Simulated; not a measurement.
# Charge state 0 of V_N-Pt_Ga in GaN (F-43m), part 2 of 2

Wanted: the geometry of V_N-Pt_Ga at charge 0 in GaN (F-43m), and the states that it brings. We take a cell of 54 host atoms with 1 site emptied and Pt put on another atom's site.

Plane-wave PAW DFT, r2SCAN; relaxation and single points of a defect supercell.

So far: Set-up; Relaxing the atoms, r2SCAN.

### 3. Levels and charges at this geometry

Level of this step: plane-wave PAW DFT, r2SCAN; single point of a neutral defect supercell on the structure relaxed with r2SCAN; PAW set soft_1.

This run also reports how far each state near the gap is spread, and the spin density at the nuclei.

q0_M2.point/input.yaml

```yaml
crystal:
  checkpoint: "../q0_M2.relax.run"
  host: checkpoint
basis:
  ecutwfc: 500
  xc_grid: 2
hamiltonian:
  xc: r2scan
  pseudopotentials: { kind: paw, paw: { folder: soft_1 } }
kpoints:
  mp_grid: { grid: [2, 2, 2], shift: [0.5, 0.5, 0.5] }
magnetization:
  spin_polarized: true
  initial_magnetization: 2
  spin_locking: { lock_magnetization: hard }
scf:
  occupations: { method: fixed }
  max_iter: 80
output:
  forces: true
  eigenvalues: true
  charged_corrections:
    epsilon: 6.0
    static_epsilon: 10.56
    defect_position: [0.375, 0.375, 0.541667]
  eigenstates: { localisation: true }
  populations: true
  efg: {}
  band_densities: [{ bands: [v1, v1] }, { bands: [c1, c1] }]
  write_density: true
  write_potential: true
  volumetric_format: npy
checkpoint:
  read: "../q0_M2.relax.run"
  write: "../q0_M2.point.run"
  compress: false
  write_wavefunctions: false
  write_every: 100000
```

Command:

```sh
dft run input.yaml --threads 4 --pin off --max-ram 15073MiB --backend cpu --events-out ev --progress --plain --runs-dir out
```

Numbers of over 12 decimals in the logs are rounded to 6 here.

Output:

```text
[...]
crystal.checkpoint: the structure is that of <dir>, a `relax` run, at its step 7: its result, under r2scan at a charge of 0 e; 53 atoms read, 0 with a starting moment; crystal.structure_sha256 for this input is
Pt: output.efg is read without spin–orbit coupling, which moves field gradients at and beside such atoms by some per cent and up to a factor of two; PAW files take it under magnetization.noncollinear and magnetization.spin_orbit
[...]
Crystal: 53 atoms, lattice volume = 614.353 Å³
Basis set: ecut = 500 eV, 15593 PW (Γ), exchange–correlation on 144×144×144 points (8 copies of the dense FFT grid, shifted against one another)
Bands: 297, of which v1, the nominal top of the filled ones, is band 243 counted from 1 (242 counted from 0)
Symmetry: 1 space group operations
[...]
k-points: 4 of 8 (time reversal used)
[...]
Stability of the state it starts from, as read at its close in the collinear treatment: not read, because the mixer in use, unlike msr1, does not test its closes by its own steps (another_mixer); its run was given moments
Starting moments: Σ|m| = 2 μB on 53 of 53 sites; this step starts from the density that it was given
[...]
SCF iter   1: F=—  HF=-121119.601575 eV  |F-HF|=—  |Δ(HF+E_count)|=         —  Δρ=5.04e-7 (↑5.04e-7 ↓5.00e-7)  dr2=4.81e-9  dr2_τ=3.88e-11  dr2_m=3.97e-11  M=2.000 μB ∫|m|=2.233 μB  β_m=1.20  ethr=3.13e-12  ⟨swp⟩=3.5  Hψ=5876  notcnv=0
[...]
SCF iter   2: F=-121119.601575 eV  HF=-121119.601575 eV  |F-HF|=4.54e-9  |Δ(HF+E_count)|=   4.25e-9  Δρ=3.79e-7 (↑3.78e-7 ↓3.79e-7)  dr2=2.83e-9  dr2_τ=1.83e-11  dr2_m=1.05e-11  M=2.000 μB ∫|m|=2.233 μB  ethr=1.00e-12  ⟨swp⟩=5.0  Hψ=10184  notcnv=0
SCF 1 converged in 2 iterations: F = -121119.601575 eV  dr2 = 2.83e-9
[...]
this state was not tested for a lower state beside it, because the mixer in use, unlike msr1, does not test its closes by its own steps (another_mixer; see scf.mixing.algorithm and scf.lower_state_search)
SCF converged after 2 iterations
Magnetization: 2.0000 μB (244.0000 up, 242.0000 down)
Absolute magnetization: 2.2356 μB (∫|ρ↑−ρ↓|, with the PAW one-centre terms)
[...]
Per-site moments (μB) at R_I (Å): [(5.014298872883948e-5, 0.803122), (0.00115724, 0.800499), (0.00165049, 0.800499), [... 50 left out ...]
Free energy (F): -121119.601575 eV
[...]
Internal energy: -121119.601575 eV  (E = F + TS)
E sigma→0 (E₀):  -121119.601575 eV
Fermi energy:    9.927124 (↑ 9.830004, ↓ 9.927124) eV
[...]
--- Forces (eV/Å), atoms counted from 1 ---
  atom   1  Ga    -0.00218505    -0.00267131     0.00033458
  atom   2  N      0.00283720     0.00325775     0.00160473
  [... 8 atoms left out ...]
  atom  11  Ga     0.00754138     0.00650859    -0.00048326
  atom  12  N     -0.01099739     0.00531905     0.00765646
  [... 10 atoms left out ...]
  atom  23  Ga     0.00613368     0.00682574    -0.00062857
  atom  24  N      0.00242489    -0.01105015     0.00843889
  [... 2 atoms left out ...]
  atom  27  Ga     0.00178177     0.00390235    -0.01104688
  atom  28  Pt    -0.00596838    -0.00691818    -0.01595986
  atom  29  N      0.01055115     0.01007594     0.01401782
  [... 2 atoms left out ...]
  atom  32  Ga     0.00336846     0.00625870    -0.00365211
  [... 7 atoms left out ...]
  atom  40  Ga     0.00354800    -0.00087715    -0.00416888
  [... 3 atoms left out ...]
  atom  44  Ga     0.00896145     0.00297903    -0.00390647
  [... 9 atoms left out ...]
  max |Σ_I F_I| component: 2.41e-3 eV/Å
--- PAW observables at the nuclei: V_zz in 10²¹ V/m², potentials from the cell's mean, atoms counted from 1 ---
  [... 20 lines on atoms farther from the defect left out ...]
  atom  11  Ga V_zz =    -1.497247   η = 0.6274   by run symmetry: allowed
            electrostatic potential = -4135.483004 V   contact ρ = 191345.406702 e/Å³   contact ρ_s (e/Å³): all electrons -0.244027, valence -0.242058
  atom  12  N  V_zz =    +3.506959   η = 0.0873   by run symmetry: allowed
[...]
atom  23  Ga V_zz =    -1.500033   η = 0.6265   by run symmetry: allowed
[...]
atom  24  N  V_zz =    +3.500970   η = 0.0873   by run symmetry: allowed
[...]
atom  27  Ga V_zz =    +6.802380   η = 0.1541   by run symmetry: allowed
[...]
atom  28  Pt V_zz =   -21.764373   η = 0.2455   by run symmetry: allowed
[...]
atom  29  N  V_zz =    +3.803110   η = 0.0544   by run symmetry: allowed
[...]
atom  32  Ga V_zz =    +6.072714   η = 0.1943   by run symmetry: allowed
[...]
atom  40  Ga V_zz =    -1.508400   η = 0.5527   by run symmetry: allowed
[...]
atom  44  Ga V_zz =    +6.097710   η = 0.1932   by run symmetry: allowed
[...]
--- Band table (eV; the first three rows and the last of 8) ---
[...]
[... further k-points left out ...]
--- Löwdin populations: 53 sites ---
  site symbol       q [e]    m [muB]
     0     Ga     12.1619    -0.0000
     1      N      5.8066     0.0018
  [... 8 atoms left out ...]
    10     Ga     12.1782    -0.0075
    11      N      5.7590     0.3116
  [... 10 atoms left out ...]
    22     Ga     12.1782    -0.0075
    23      N      5.7591     0.3113
  [... 2 atoms left out ...]
    26     Ga     12.4102     0.0585
    27     Pt     17.2994     0.4803
    28      N      5.7520     0.3231
  [... 2 atoms left out ...]
    31     Ga     12.4173     0.0453
  [... 7 atoms left out ...]
    39     Ga     12.1783    -0.0081
  [... 3 atoms left out ...]
    43     Ga     12.4170     0.0455
  [... 9 atoms left out ...]
  spilling = 0.001799 (of n_electrons = 486.000000)
--- Band densities, each state counted as filled ---
  window                                       electrons  max residual (eV)  cut levels
  bands: [v1, v1]                    1.000000 + 1.000000             2.9e-5           0
  bands: [c1, c1]                    1.000000 + 1.000000             2.3e-5           0
```

Elapsed: 2.1 min, on 4 threads of Arm Neoverse V2, shared host; peak memory 4.8 GiB; 7.8 min of CPU time.

From eigenstates.tsv, first k-point; energies on the run's zero. The participation number counts the atoms that a state is spread over, of 53; bands count from 0.

```tsv
spin	band	energy (eV)	occupation	participation	largest share on	share
down	236	8.918	1.00	15.2	Pt28	0.20
down	237	9.069	1.00	28.9	N29	0.09
down	238	9.070	1.00	21.9	Pt28	0.13
down	239	9.413	1.00	31.4	Pt28	0.09
down	240	9.463	1.00	30.9	N29	0.07
down	241	9.575	1.00	12.6	Pt28	0.24
down	242	10.352	0.00	6.8	Pt28	0.29
down	243	10.469	0.00	7.7	Pt28	0.25
down	244	12.654	0.00	51.5	Pt28	0.03
down	245	13.782	0.00	22.6	Pt28	0.11
down	246	14.118	0.00	24.9	Pt28	0.09
up	238	8.977	1.00	28.7	N29	0.08
up	239	9.182	1.00	14.2	Pt28	0.22
up	240	9.400	1.00	32.3	N29	0.05
up	241	9.424	1.00	32.6	N29	0.06
up	242	9.579	1.00	8.7	Pt28	0.26
up	243	9.686	1.00	8.7	Pt28	0.23
up	244	12.599	0.00	51.2	Ga27	0.03
up	245	13.608	0.00	19.3	Ga27	0.13
up	246	13.959	0.00	17.1	Pt28	0.13
up	247	14.056	0.00	27.0	Pt28	0.09
up	248	14.348	0.00	49.3	Ga5	0.03
```

Under r2SCAN at the first k-point of a 2×2×2 shifted mesh, the highest filled state is spin up, spread over 9 of 53 atoms, and the lowest empty one, 0.67 eV above it, is spin down, spread over 7 of 53 atoms.

Löwdin populations of the atoms near the centre, and their excess over far atoms of the same element, which can also hold differences between inequivalent host sites (the log counts sites from 0):

```tsv
atom	distance from the centre (Å)	electrons	excess
Pt28	0.31	17.299	-
Ga44	2.40	12.417	0.252
Ga32	2.40	12.417	0.252
Ga27	2.41	12.410	0.245
N29	2.46	5.752	-0.054
N24	2.46	5.759	-0.047
N12	2.47	5.759	-0.047
Ga23	3.32	12.178	0.013
```

The largest moments in the atoms' spheres: Pt28 0.40, N29 0.22, N12 0.22, N24 0.22, N22 0.04, N10 0.04 μB.

Contact couplings A = (2/3) μ0 ge μB gN μN ρs / (2S h), for each element's most abundant magnetic isotope:

```tsv
atom	isotope	distance from the centre (Å)	contact spin density (e/Å³)	A (MHz)
Pt28	195Pt	0.31	3.85	278.5
Ga19	69Ga	3.99	-0.314	-25.1
Ga7	69Ga	4.00	-0.314	-25.0
Ga46	69Ga	3.33	-0.257	-20.5
Ga34	69Ga	3.33	-0.257	-20.5
N29	14N	2.46	0.846	20.3
Ga17	69Ga	3.33	-0.244	-19.5
Ga40	69Ga	3.33	-0.244	-19.5
Ga11	69Ga	3.33	-0.244	-19.5
Ga23	69Ga	3.32	-0.244	-19.4
```

Spin density in the ac plane at fractional y = 0.375, through the centre, with atoms of Ga and N and Pt within 0.45 Å of it.

Values in e/Å³, 13 rows by 16 columns, each cell a mean:
```
 0.00  0.00  0.00  0.00  0.00  0.00  0.00  0.00  0.00  0.00  0.00  0.00  0.00  0.00  0.00  0.00
 0.01  0.00  0.00  0.00  0.00  0.00  0.01  0.01  0.00  0.00  0.00  0.00  0.00  0.00  0.00  0.01
 0.04  0.06  0.08  0.00  0.00  0.03  0.10  0.05  0.02  0.00  0.00  0.01  0.01  0.01  0.00  0.01
 0.01  0.05  0.18  0.02 -0.01  0.00  0.13  0.13  0.01  0.00  0.00  0.01  0.01  0.01  0.00  0.00
 0.00  0.00  0.01  0.00  0.13  0.14  0.12  0.01  0.00  0.00  0.00  0.00  0.00  0.00  0.00  0.00
 0.00  0.00  0.00  0.01  0.10  0.17  0.18  0.07  0.01  0.00  0.00  0.00  0.00  0.00  0.00  0.00
 0.01  0.01  0.01  0.01  0.05  0.12  0.06  0.11  0.06  0.01  0.00  0.02  0.00  0.00  0.00  0.00
 0.01  0.01  0.03  0.00  0.01  0.04  0.03  0.02  0.03  0.01  0.00  0.02  0.02  0.01  0.00  0.00
 0.00  0.00  0.00  0.00  0.00  0.01  0.01  0.00  0.00  0.00  0.01  0.00  0.00  0.00  0.00  0.00
 0.00  0.00  0.00  0.00  0.00  0.00  0.00  0.00  0.00  0.00  0.00  0.00  0.00  0.00  0.00  0.00
 0.00  0.00  0.00  0.00  0.00  0.00  0.00  0.00  0.00  0.00  0.00  0.00  0.00  0.00  0.00  0.00
 0.00  0.00  0.00  0.00  0.00  0.00  0.01  0.00  0.00  0.00  0.00  0.00  0.01  0.01  0.00  0.00
 0.00  0.00  0.00  0.00  0.00  0.00  0.00  0.01  0.00  0.00  0.00  0.00  0.01  0.01  0.00  0.00
```
Columns run along a (9.5 Å), rows up along c (9.5 Å). Atoms in or near the plane, at fractional coordinates: Ga at (0.00, 0.00), N at (0.08, 0.08), Ga at (0.00, 0.33), N at (0.08, 0.42), Ga at (0.00, 0.67), N at (0.08, 0.75), Ga at (0.33, 0.00), N at (0.41, 0.09), Ga at (0.33, 0.34), Pt at (0.36, 0.58), N at (0.42, 0.75), Ga at (0.66, 0.00), N at (0.75, 0.09), Ga at (0.66, 0.34) and more.

Electrostatic potential energy in the ac plane at fractional y = 0.375, through the centre, with atoms of Ga and N and Pt within 0.45 Å of it. With pseudopotentials it is smooth inside the atoms' cores, unlike the true potential.

Ten even steps from '_' (-35 eV) to '@' (36 eV), each cell a mean:
```
@@##++******++**@@@@##++******++**@@@@##++******++**@@
##**++++******++**##**++++******++++##**++********++++
++++++**********++++++++**********++++++++**********++
**++++**************++++**************==++************
++::..--****####****--..--**********++::..--**********
++--____==**********--____--++++++++++--____--++++++++
++++--::--************--::--++++****++++--::--++++****
%%++++++****++--::--++**++++++++%%@@%%++++++**++++%%@@
@@##++******++..______--******++**@@@@##++******++**@@
##**++******++..________==******++++##**++++******++++
++++++********==________::++******++++++++**********++
**++++**********==______..++**********++++************
++::..--**********++==--==++********++::..--**********
++--____==++++++++++********++++++++++--____--++++++++
++++--::--++++**##++++******++++**##++++--::--++++****
%%++++++++++++%%@@%%++++****++++%%@@%%++++++++++++##@@
@@##++******++**@@@@**++******++**%%@@**++******++**@@
##**++++******++++**++++********++++**++++********++++
++++++************++++++************++++++**********++
**++++************++====************++====************
++::..--**********++::..::++********++::__::**********
++--____--++++++++++--____--++++++++++--____--**++++++
++++--::--++++****++++--::--++++****++++--::--++++****
%%++++++++++++%%@@%%++++****++++%%@@%%++++****++++##@@
```
Columns run along a (9.5 Å; values clipped at the 3rd and 97th percentile), rows up along c (9.5 Å). Atoms in or near the plane, at fractional coordinates: Ga at (0.00, 0.00), N at (0.08, 0.08), Ga at (0.00, 0.33), N at (0.08, 0.42), Ga at (0.00, 0.67), N at (0.08, 0.75), Ga at (0.33, 0.00), N at (0.41, 0.09), Ga at (0.33, 0.34), Pt at (0.36, 0.58), N at (0.42, 0.75), Ga at (0.66, 0.00), N at (0.75, 0.09), Ga at (0.66, 0.34) and more.

Valence density in the ac plane at fractional y = 0.375, through the centre, with atoms of Ga and N and Pt within 0.45 Å of it. It is the smooth field of the valence electrons, not physical close to the nuclei.

Ten steps, logarithmic in the rise over the least value, from '_' (0 e/Å³) to '@' (11 e/Å³), each cell a mean:
```
@@##--::::::--**@@@@**--::::::--++@@@@**--::::::::++@@
**++--....__..--++##++--..____..::==**++--..____..::++
====--::______..::====--::______..::--==--::______..::
==++==--..______::==++==--::____..::==++++--::____..::
==****++--..____..==****++==::....::==******==::....::
==**####++--......--++####++==--::--==**####++----::--
====****++==::::----==++****====++++====++**++====++**
%%++======----++**++==--========##@@%%========--==##@@
@@**--::::::==**%%%%##++--::::--++@@@@**--::::::--++@@
**++--......--**@@@@@@%%==::....::==**++--..____..::==
--==--::....::==##@@@@@@**--..__..::--==--::______..::
==++++--::....::==##%%%%**--::....::==++++--::____..::
==****++==::..::::--++++==--::::..::==******==::....::
==**####++--------::::----::::------==++####++==--::--
====****++====****==::::::::::==****====++****====++++
%%++======--==##@@%%==::....::==##@@%%++==========##@@
@@**--::::::::++%%@@**--..__..::++%%@@**--::::::--++@@
**++--....__..::==++++--..____..::==++==--..____..::++
====--::______..::--==--::______..::--==--::______..::
==++++--::____..::==++++--::____..::==++++==::____..::
==******==::....::==**##**==::....::==**##**==::....::
==**####++--::::::==**####++==------==**####++--::::::
====****++====++++====++**++====++**====++**++====++++
%%++==========##@@%%==--====--==##@@%%++--====--==##@@
```
Columns run along a (9.5 Å), rows up along c (9.5 Å). Atoms in or near the plane, at fractional coordinates: Ga at (0.00, 0.00), N at (0.08, 0.08), Ga at (0.00, 0.33), N at (0.08, 0.42), Ga at (0.00, 0.67), N at (0.08, 0.75), Ga at (0.33, 0.00), N at (0.41, 0.09), Ga at (0.33, 0.34), Pt at (0.36, 0.58), N at (0.42, 0.75), Ga at (0.66, 0.00), N at (0.75, 0.09), Ga at (0.66, 0.34) and more.

From the caveats of place-levels on the r2SCAN run of this state at a 2×2×2 shifted mesh, each cut to its opening words:

- charge 0 (2 μB): its displacements don't fall off away from the defect: farther atoms stand 0.014 Å off the host's places
- charge 0 (2 μB): flagged: stability check not made

### 4. Summary of results

```yaml
charge: 0
total_moment: 2.00 μB, locked in the input
energy_gained_in_the_first_finished_relaxation_of_this_state_as_set_up: 2.73 eV, from the randomly displaced start
largest_displacement_from_the_ideal_sites: 0.66 Å
atoms_nearest_to_the_centre: Pt 0.31, Ga 2.40, Ga 2.40, Ga 2.41, N 2.46, N 2.46, N 2.47 Å
highest_filled_state_at_the_first_k_point: spin up, spread over 9 of 53 atoms
lowest_empty_state_at_the_first_k_point: 0.67 eV above it, spin down, spread over 7 of 53 atoms
largest_moment_in_an_atom_s_sphere: 0.40 μB on Pt28
largest_contact_hyperfine_coupling: 278 MHz (195Pt, Pt28)
```

**Reading.** At charge 0 the cell relaxes by 2.73 eV from its start (a figure that depends in part on that start) in its first finished relaxation; after the last one (r2SCAN) atoms stand up to 0.66 Å from the ideal sites; at the first k-point the highest filled state is spread over 9 of 53 atoms and the lowest empty one lies 0.67 eV above it. place-levels (r2SCAN) holds charge 0 at 2 μB (lowest) and 0 μB (0.23 eV over the lowest), and puts (+1/0) at 0.19 eV and (0/−1) at 0.81 eV above the valence top, with a gap of 2.17 eV. The energy fell by 2.734 eV from the randomly displaced start; against the sites as typed, Pt28 ends farthest off, by 0.66 Å, once the mean shift is taken out. Keep in mind: r2SCAN makes the gap too small and tends to spread out bound carriers; spin–orbit coupling, which can matter with heavy atoms, is left out.

[Logs are printed without paths, hosts, clocks, repeated set-up lines and the standing remarks that a program may print on its own settings, such as how far it seeks lower states.]

[Hosts, paths, dates, database ids (printed as entryN), source tags and the programs' standing remarks are cut or masked in the printed files.]

[A defect's name tells the site on which it was built; relaxed atoms can leave that site.]

[For some hosts the program warned that the k-mesh of the response run may be too coarse for force constants and the static dielectric constant; such warnings are not shown here.]
